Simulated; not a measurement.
# Bands by layer and vacuum level of bilayer T-CoCl2, part 2 of 3

How far below the vacuum do the levels of bilayer T-CoCl2 lie, and where along the normal do they sit?

DFT, r2SCAN, plane-wave PAW, default files, scalar-relativistic.

So far. Step 2 (The crystal that the slab is cut from): This run is spin-polarised, with a net moment of 3.00 μB a cell.

## Step 3: Relaxation

System of this step: CoCl2. The cell holds 6 atoms: 4 Cl and 2 Co. Cell: a = 3.540 Å, b = 3.540 Å, c = 23.621 Å, α = 90.0°, β = 90.0°, γ = 120.0°. It derives from CoCl2. How the cell was made: sheets cut from a layered crystal; 2 sheets. Regions: L1, 1 atom (1 Cl); L2, 1 atom (1 Co); L3, 1 atom (1 Cl); rest, 3 atoms (2 Cl and 1 Co). Vacuum lies along c.

The cut or typed positions aren't at rest, and spectra shift with geometry, so the relaxation comes first. A dispersion term is on, which sets the spacing of the sheets.

Contents of input.yaml:

```yaml
crystal:
  lattice:
    - [3.540011955, 0.0, 0.0]
    - [-1.770005977, 3.065740282, 0.0]
    - [0.0, 0.0, 23.6212516423]
  atoms:
    - { symbol: Cl, position: [0.333333333, 0.666666667, 0.682489306] }
    - { symbol: Co, position: [0.0, 0.0, 0.626422307], spin: 2.0 }
    - { symbol: Cl, position: [0.666666667, 0.333333333, 0.570355309] }
    - { symbol: Cl, position: [0.333333333, 0.666666667, 0.429644691] }
    - { symbol: Co, position: [0.0, 0.0, 0.373577693], spin: 2.0 }
    - { symbol: Cl, position: [0.666666667, 0.333333333, 0.317510694] }
magnetization:
  spin_polarized: true
kpoints:
  mp_grid: { grid: [12, 12, 1] }
scf:
  occupations: { method: fermi_dirac, width: 0.05 }
  n_extra_bands: 8
hamiltonian:
  xc: r2scan
  pseudopotentials: { kind: paw }
  dispersion: d3bj
output:
  forces: true
  write_potential: true
  volumetric_format: []
relax:
  f_tol: 0.03
  max_steps: 45
```

Run with:

```console
dft run input.yaml --threads 4 --pin off --max-ram 8192MiB --backend cpu --events-out ev --progress --plain --runs-dir out
```

Numbers of over 12 decimals in the logs are rounded to 6 here.

Log:

```text
Warning: the band count 39 (scf.n_extra_bands) hosts the net moment |M| = 4.0000 μB (N_el = 62) but caps the reachable moment at 2·n_bands − N_el = 16.0000 μB, below the 40 bands that the automatic rule leaves for it — a moment growing past the seed, or the majority channel's smearing tail, pins there with fewer empty majority states than that count leaves; raise or omit scf.n_extra_bands unless the cap is intended
Warning: the engine holds no damping parameters fitted to this dispersion correction and functional, so the run takes those fitted to r2scan beside the three-body term, which d3bj leaves out (hamiltonian.dispersion, under Limitations)
[...]
Crystal: 6 atoms, lattice volume = 256.356 Å³
Basis set: ecut = 500 eV, 6507 PW (Γ), exchange–correlation on 108×108×720 points (64 copies of the dense FFT grid, shifted against one another)
Bands: 39, of which v1, the nominal top of the filled ones, is band 31 counted from 1 (30 counted from 0)
Symmetry: 12 space group operations
[...]
k-points: 19 of 144
[...]
Starting moments: Σ|m| = 4 μB on 2 of 6 sites
[...]
SCF iter   1: F=—  HF=-14600.228738 eV  |F-HF|=—  |Δ(HF+E_count)|=         —  Δρ=4.34e-2 (↑4.34e-2 ↓3.84e-2)  dr2=7.21e-1  dr2_τ=7.10e-2  dr2_m=3.61e0  M=6.000 μB ∫|m|=6.005 μB  β_m=0.60  ethr=1.30e-3  ⟨swp⟩=2.3  Hψ=10006  notcnv=0
[...]
spin=Collinear: LDOS preconditioning applied to the charge; magnetization (m = ρ↑ − ρ↓) channel mixes plain (no charge-response kernel on spin).
SCF iter   2: F=—  HF=-14601.552347 eV  |F-HF|=—  |Δ(HF+E_count)|=    1.32e0  Δρ=2.17e-2 (↑1.78e-2 ↓2.17e-2)  dr2=3.95e-1  dr2_τ=4.42e-2  dr2_m=7.29e-1  M=6.000 μB ∫|m|=6.030 μB  β_m=1.00  ethr=1.16e-3  ⟨swp⟩=2.9  Hψ=3003  notcnv=0  defer=23  κ⁻¹=1.0e0(r=1)
[...]
SCF iter  12: F=-14603.812812 eV  HF=-14603.812809 eV  |F-HF|=2.81e-6  |Δ(HF+E_count)|=   1.66e-5  Δρ=2.89e-5 (↑1.63e-5 ↓2.89e-5)  dr2=7.40e-7  dr2_τ=4.37e-8  dr2_m=5.70e-7  M=6.000 μB ∫|m|=6.102 μB  ethr=7.38e-9  ⟨swp⟩=8.2  Hψ=11384  notcnv=0
SCF 1 converged in 12 iterations: F = -14603.812812 eV  dr2 = 7.40e-7
[...]
relax step   1: F+E_penalty+E_count = -14603.81281184 eV  Δ(F+E_penalty+E_count) = +0.000e0 eV  max|allowed force component| = 2.630e-2 eV/Å  Δτ_max = 0.0000 Å  (12 SCF iters, dr2 threshold 2.25e-5 eV, accepted)
[...]
SCF iter   6: F=-14603.812812 eV  HF=-14603.812812 eV  |F-HF|=1.33e-9  |Δ(HF+E_count)|=   1.80e-8  Δρ=1.01e-6 (↑4.12e-7 ↓1.01e-6)  dr2=6.45e-9  dr2_τ=2.74e-11  dr2_m=4.41e-10  M=6.000 μB ∫|m|=6.102 μB  ethr=1.66e-11  ⟨swp⟩=6.3  Hψ=9016  notcnv=0
SCF 2 converged in 6 iterations: F = -14603.812812 eV  dr2 = 6.45e-9
relax step   2: F+E_penalty+E_count = -14603.81281210 eV  Δ(F+E_penalty+E_count) = -2.625e-7 eV  max|allowed force component| = 2.632e-2 eV/Å  Δτ_max = 0.0000 Å  (6 SCF iters, accepted)
NSCF: frozen V_eff on 19 k-points
the band table was solved once a step of the walk had ended and its energy, with any forces and stress, was formed, with the checks that follow a solve (8872 applications of the Hamiltonian). They found nothing against the state; the energy, forces and stress were not computed again (output.eigenvalues in the input reference)
[...]
SCF iter   2: F=-14603.812812 eV  HF=-14603.812812 eV  |F-HF|=1.63e-9  |Δ(HF+E_count)|=   2.96e-9  Δρ=8.16e-7 (↑3.68e-7 ↓8.16e-7)  dr2=4.92e-9  dr2_τ=1.93e-11  dr2_m=1.72e-10  M=6.000 μB ∫|m|=6.102 μB  ethr=2.61e-12  ⟨swp⟩=5.8  Hψ=8301  notcnv=0
SCF 3 converged in 2 iterations: F = -14603.812812 eV  dr2 = 4.92e-9
[...]
WARN: The output density's exchange-correlation potential varies sharply where the density is thin. Do not read a vacuum level from v_tot or v_xc, or from such a field of the output density. On a cell that repeats whose density bears no net charge and no dipole along the vacuum's axis use v_es (v_loc + v_h of the components); under efield.dipole_correction with no amplitude use v_es + v_field, which holds any externa [...]
an SCF from antiferromagnetic starting moments (0.00, -2.63, 0.00, 0.00, 2.63, 0.00 Bohr magnetons, atom by atom) was not made, so that it is not known whether that order lies lower: the deck asks for what bars it, or types moments that do (magnetization.spin_polarized, in the input reference, names some of the keys), or the run goes by scf.lower_state_search: light, the default, which as a rule tries one only behind [...]
SCF converged after 2 iterations
Stability not checked: this state was not tested for a lower state beside it, because the mixer in use, unlike msr1, does not test its closes by its own steps (another_mixer; see scf.mixing.algorithm and scf.lower_state_search)
Magnetization: 6.0000 μB (34.0000 up, 28.0000 down)
Absolute magnetization: 6.0966 μB (∫|ρ↑−ρ↓|, with the PAW one-centre terms)
[...]
Per-site moments (μB) at R_I (Å): [(0.141239, 1.004604), (2.606831, 1.004604), (0.142175, 1.004604), (0.142175, 1.004604), (2.606831, 1.004604), (0.141239, 1.004604)]
Free energy (F): -14603.812812 eV
[...]
Internal energy: -14603.812812 eV  (E = F + TS)
E sigma→0 (E₀):  -14603.812812 eV
Entropy (-TS):   -0.000000 eV (-0.000 meV/atom)
Fermi energy:    -0.394490 eV
[...]
--- Forces (eV/Å), atoms counted from 1 ---
  atom   1  Cl    -0.00000000    -0.00000000    -0.02632050
  atom   2  Co     0.00000000     0.00000000    -0.02060007
  atom   3  Cl     0.00000000     0.00000000    -0.00255167
  atom   4  Cl    -0.00000000     0.00000000     0.00255167
  atom   5  Co    -0.00000000    -0.00000000     0.02060007
  atom   6  Cl     0.00000000     0.00000000     0.02632050
  max |Σ_I F_I| component: 1.86e-17 eV/Å
--- Band table (eV; the first three rows and the last of 38) ---
  k-point 0 ↑: bands = [... 27 lower, -2.9632, -2.9408, -2.9408, -1.5421, -1.5421, -1.5183, -1.5183, 3.9006, ... 4 higher]
  k-point 1 ↑: bands = [... 27 lower, -2.8862, -2.8623, -2.8441, -1.7271, -1.7155, -1.5859, -1.5585, 4.1768, ... 4 higher]
  k-point 2 ↑: bands = [... 27 lower, -2.8673, -2.7703, -2.7537, -2.1561, -2.0625, -1.6671, -1.6325, 4.8212, ... 4 higher]
  k-point 18 ↓: bands = [... 27 lower, -1.2547, 0.3662, 0.3753, 1.4871, 1.4871, 1.5612, 1.5612, 6.0526, ... 4 higher]
--- Relaxed structure (2 steps of the walk, 2 accepted, 0 SCFs on fresh bases) ---
  F+E_penalty+E_count = -14603.81281210 eV   max|allowed force component| = 2.632e-2 eV/Å
  atoms:
    - { symbol: Cl, position: [0.333333, 0.666667, 0.682489] }
    - { symbol: Co, position: [0.0, 0.0, 0.626422] }
    - { symbol: Cl, position: [0.666667, 0.333333, 0.570355] }
    - { symbol: Cl, position: [0.333333, 0.666667, 0.429645] }
    - { symbol: Co, position: [0.0, 0.0, 0.373578] }
    - { symbol: Cl, position: [0.666667, 0.333333, 0.317511] }
```

The job ended after 29 s (4 threads of AMD EPYC 7B13 (Zen 3), shared host; peak memory 1.6 GiB; 1.9 min of CPU time).

No atom moved by 0.005 Å in the relaxation.

This step gave:

| Quantity | Value |
| --- | --- |
| free energy | -14603.8128 eV |
| Fermi energy | -0.3945 eV |
| gap by band count | 1.542 eV |
| magnetization | 6.000 μB |
| absolute magnetization | 6.097 μB |
| site moments | 0.1412, 2.607, 0.1422, 0.1422, 2.607, 0.1412 μB |
| work function, upper face | 6.115 eV |
| work function, lower face | 6.115 eV |

## Step 4: Layer-resolved bands, DOS and potential

This is the main run. States are solved along the surface zone's path and weighed by where they lie along the normal, since photoemission sees the top layers.

Contents of input.yaml:

```yaml
crystal:
  lattice:
    - [3.5400119546, -3.0e-10, 0.0]
    - [-1.770005977, 3.0657402825, 0.0]
    - [0.0, 0.0, 23.6212516423]
  atoms:
    - { symbol: Cl, position: [0.3333333333, 0.6666666667, 0.682489306] }
    - { symbol: Co, position: [0.0, 0.0, 0.626422307], spin: 2.0 }
    - { symbol: Cl, position: [0.6666666667, 0.3333333333, 0.570355309] }
    - { symbol: Cl, position: [0.3333333333, 0.6666666667, 0.429644691] }
    - { symbol: Co, position: [0.0, 0.0, 0.373577693], spin: 2.0 }
    - { symbol: Cl, position: [0.6666666667, 0.3333333333, 0.317510694] }
magnetization:
  spin_polarized: true
kpoints:
  mp_grid: { grid: [12, 12, 1] }
scf:
  occupations: { method: fermi_dirac, width: 0.05 }
  n_extra_bands: 9
hamiltonian:
  xc: r2scan
  pseudopotentials: { kind: paw }
output:
  forces: true
  write_potential: true
  volumetric_format: []
  efg: { contact_densities: true }
  dos:
    projected: true
    de: 0.05
    e_range: [-30, 12]
    method: { smearing: { sigma: 0.15, scheme: gaussian } }
  eigenstates:
    kpoints:
      - [0.33333333, 0.33333333, 0.0]
      - [0.31666667, 0.31666667, 0.0]
      - [0.3, 0.3, 0.0]
      - [0.28333333, 0.28333333, 0.0]
      - [0.26666667, 0.26666667, 0.0]
      - [0.25, 0.25, 0.0]
      # [... 40 more points ...]
      - [0.36666667, 0.26666667, 0.0]
      - [0.35, 0.3, 0.0]
    e_range: [-8.0, 4.0]
    unfold:
      supercell_matrix: [[1, 0, 0], [0, 1, 0], [0, 0, 1]]
      layers:
        axis: 3
        edges: [0.148172, 0.401611, 0.415899, 0.584101, 0.598389, 0.851828]
```

Log:

```text
[...]
Crystal: 6 atoms, lattice volume = 256.356 Å³
Basis set: ecut = 500 eV, 6507 PW (Γ), exchange–correlation on 108×108×720 points (64 copies of the dense FFT grid, shifted against one another)
Bands: 40, of which v1, the nominal top of the filled ones, is band 31 counted from 1 (30 counted from 0)
Symmetry: 12 space group operations
[...]
k-points: 19 of 144
[...]
Starting moments: Σ|m| = 4 μB on 2 of 6 sites
[...]
SCF iter  15: F=-14603.291587 eV  HF=-14603.291587 eV  |F-HF|=2.22e-8  |Δ(HF+E_count)|=   6.51e-8  Δρ=2.04e-6 (↑1.14e-6 ↓2.04e-6)  dr2=6.85e-9  dr2_τ=3.53e-10  dr2_m=9.70e-10  M=6.000 μB ∫|m|=6.102 μB  ethr=3.65e-11  ⟨swp⟩=15.9  Hψ=12263  notcnv=0
SCF 1 converged in 15 iterations: F = -14603.291587 eV  dr2 = 6.85e-9
[...]
Symmetry: 2 space group operations
k-points: 43 of 144 (time reversal used)
[...]
SCF iter   1: F=—  HF=-14603.291587 eV  |F-HF|=—  |Δ(HF+E_count)|=         —  Δρ=2.05e-6 (↑1.14e-6 ↓2.05e-6)  dr2=6.86e-9  dr2_τ=3.54e-10  dr2_m=9.75e-10  M=6.000 μB ∫|m|=6.102 μB  ethr=1.11e-11  ⟨swp⟩=1.0  Hψ=16864  notcnv=0
[...]
SCF converged after 15 iterations
Magnetization: 6.0000 μB (34.0000 up, 28.0000 down)
Absolute magnetization: 6.0966 μB (∫|ρ↑−ρ↓|, with the PAW one-centre terms)
[...]
Per-site moments (μB) at R_I (Å): [(0.141237, 1.004604), (2.606835, 1.004604), (0.142172, 1.004604), (0.142172, 1.004604), (2.606835, 1.004604), (0.141237, 1.004604)]
Free energy (F): -14603.291587 eV
[...]
Internal energy: -14603.291586 eV  (E = F + TS)
E sigma→0 (E₀):  -14603.291587 eV
Entropy (-TS):   -0.000000 eV (-0.000 meV/atom)
Fermi energy:    -0.394377 eV
[...]
--- Forces (eV/Å), atoms counted from 1 ---
  atom   1  Cl    -0.00000000     0.00000000    -0.00470073
  atom   2  Co    -0.00000000     0.00000000    -0.00143040
  atom   3  Cl     0.00000000    -0.00000000     0.00918185
  atom   4  Cl    -0.00000000     0.00000000    -0.00918185
  atom   5  Co     0.00000000     0.00000000     0.00143040
  atom   6  Cl     0.00000000    -0.00000000     0.00470073
  max |Σ_I F_I| component: 9.26e-18 eV/Å
[...]
atom   1  Cl V_zz =    -2.054263   η = 0.0000   by run symmetry: allowed
[...]
atom   2  Co V_zz =    +9.746341   η = 0.0000   by run symmetry: allowed
[...]
atom   3  Cl V_zz =    -2.075432   η = 0.0000   by run symmetry: allowed
[...]
atom   4  Cl V_zz =    -2.075432   η = 0.0000   by run symmetry: allowed
[...]
atom   5  Co V_zz =    +9.746341   η = 0.0000   by run symmetry: allowed
[...]
atom   6  Cl V_zz =    -2.054263   η = 0.0000   by run symmetry: allowed
[...]
--- Band table (eV; the first three rows and the last of 38) ---
  k-point 0 ↑: bands = [... 27 lower, -2.9632, -2.9408, -2.9408, -1.5421, -1.5421, -1.5183, -1.5183, 3.9006, ... 5 higher]
  k-point 1 ↑: bands = [... 27 lower, -2.8862, -2.8623, -2.8441, -1.7272, -1.7155, -1.5859, -1.5585, 4.1769, ... 5 higher]
  k-point 2 ↑: bands = [... 27 lower, -2.8673, -2.7703, -2.7537, -2.1561, -2.0625, -1.6671, -1.6325, 4.8212, ... 5 higher]
  k-point 18 ↓: bands = [... 27 lower, -1.2547, 0.3664, 0.3755, 1.4871, 1.4871, 1.5612, 1.5612, 6.0527, ... 5 higher]
```

Run time: 50 s. Hardware: 4 threads; peak memory 2.4 GiB; 3.1 min of CPU time.

Numbers from this step:

```
free energy  : -14603.2916 eV
Fermi energy : -0.3944 eV
```

A(k,E), total, spin up over k along the path and E. Zero: Fermi level.

Ten even steps from '_' (0.0 eV⁻¹) to '@' (9.2 eV⁻¹), each cell a mean:
```
____________________________________________________________
____________________________________________________________
____________________________________________________________
____________________________________________________________
____________________________________________________________
____________________________________________________________
____________________________________________________________
____________________________________________________________
______________________......________________________________
....::::::::::::--==++++++++++==----------==========--::....
++++++++++++++++==--::........--------------::::::--====++++
========--======++++++======++++++++==--::........::----====
----------==++****++**%%@@%%****++**++++++++++++++++==------
____....--++++====**##******##****++++====------::::....____
::--++++==::::--====----::::----::--==++**********++++==--::
##++--::::--------..__________..--::......::------======++##
******##**++==::..................--==--==========++##%%##**
************##**********************##****++****++++====****
====----------------------------------====::........::--====
______________________......______________::::----::::..____
____________________________________________________________
____________________________________________________________
```
Columns: k along the path (Å⁻¹) from 0 to 2.80; rows upwards: E (eV) from -7.7 to 3.7.

A(k,E), total, spin dn over k along the path and E. Zero: Fermi level.

Ten even steps from '_' (0.1 eV⁻¹) to '@' (7.1 eV⁻¹), each cell a mean:
```
____________________________________________________________
____________________________________________________________
....................::------::::..........::::--::::::......
####********######****++++++****########****++++++******####
......::::::::::............................................
------------------------------------------------------------
......________________________________________________......
____________________________________________________________
****++++==--::......____________....::----------======++****
::::--====++**######**++==++**####**++++==============----::
______________....::--==++==--::..................__________
__________....::----++%%@@%%++----::::..____________________
......::--==--==++##%%++==++%%##**++======::................
####**==--==++++++++----==----==++==++++**##@@@@@@##########
====**##########++++****++****++++******########%%%%**++====
::::::======--====::..______..::==--::::..........::==--::::
++**++======++==::..............::--====--::::....::::==**++
##**++++++==--::::::----------::::::--==--::------------++##
....::....____________________________..::--------------::..
____________________________________________........________
____________________________________________________________
____________________________________________________________
```
Columns: k along the path (Å⁻¹) from 0 to 2.80; rows upwards: E (eV) from -7.7 to 3.7.

A(k,E), top over k along the path and E. Zero: Fermi level.

Ten even steps from '0' (0.06 eV⁻¹) to '9' (4.31 eV⁻¹), each cell a mean:
```
000000000000000000000000000000
000000000000000000000000000000
001110000112221110011122211100
554445555543334455555444444555
111111111100000111111100011111
222222222222222222222222222222
000000000000000000000000000000
000000000000000000000000000000
544432211111111111223333333445
334455677888788877666666665433
444444444434543443333322233444
444334455666666666532211123344
334556677899999877777766654433
444346656777777876666677655444
357875566665556646788988887643
654344444210001243222233345566
888876542211111124555444557998
877777776667777667776666554578
333332223333333333234322233433
000000000000000000000122221000
000000000000000000000000000000
000000000000000000000000000000
```
Columns: k along the path (Å⁻¹) from 0 to 2.80; rows upwards: E (eV) from -7.7 to 3.7.

A(k,E), middle over k along the path and E. Zero: Fermi level.

Values in eV⁻¹, 12 rows by 16 columns, each cell a mean:
```
0.02 0.02 0.02 0.02 0.02 0.03 0.03 0.03 0.03 0.02 0.02 0.02 0.02 0.02 0.02 0.02
0.16 0.15 0.16 0.20 0.27 0.36 0.41 0.39 0.31 0.25 0.23 0.23 0.22 0.20 0.16 0.16
0.11 0.14 0.17 0.20 0.20 0.17 0.15 0.16 0.19 0.19 0.15 0.12 0.11 0.12 0.12 0.11
0.07 0.07 0.07 0.08 0.09 0.11 0.13 0.12 0.10 0.08 0.08 0.07 0.07 0.07 0.07 0.07
0.21 0.21 0.21 0.20 0.18 0.24 0.36 0.29 0.21 0.22 0.23 0.24 0.24 0.21 0.20 0.21
0.77 0.79 0.86 1.00 1.15 1.18 1.07 1.13 1.14 0.96 0.88 0.82 0.80 0.83 0.80 0.77
0.45 0.54 0.84 1.25 1.95 2.77 3.30 3.09 2.35 1.69 1.03 0.57 0.37 0.40 0.44 0.45
1.35 1.74 1.97 1.97 2.04 1.90 1.69 1.79 1.97 2.20 2.50 2.81 3.01 2.49 1.75 1.36
1.94 1.73 1.52 1.64 1.23 0.60 0.32 0.41 0.96 1.18 0.94 0.85 0.75 1.26 1.89 1.95
2.71 2.34 2.18 1.73 1.24 1.03 0.96 0.99 1.12 1.53 1.96 1.69 1.64 1.66 1.96 2.67
0.51 0.59 0.40 0.25 0.28 0.36 0.39 0.38 0.32 0.26 0.46 0.95 1.08 1.07 0.88 0.53
0.07 0.07 0.06 0.05 0.05 0.04 0.05 0.04 0.04 0.05 0.06 0.08 0.11 0.10 0.08 0.07
```
Columns: k along the path (Å⁻¹) from 0 to 2.80; rows upwards: E (eV) from -7.7 to 3.7.

(Continued in part 3 of 3.)

[Logs are printed without paths, hosts, clocks, repeated set-up lines and the standing remarks that a program may print on its own settings, such as how far it seeks lower states.]

[Hosts, paths, dates, database ids (printed as entryN), source tags and the programs' standing remarks are cut or masked in the printed files.]

[Maps of the electrostatic potential energy from the program leave out the sawtooth potential of an applied field or a dipole correction, so their vacuum need not be flat; work functions include it.]
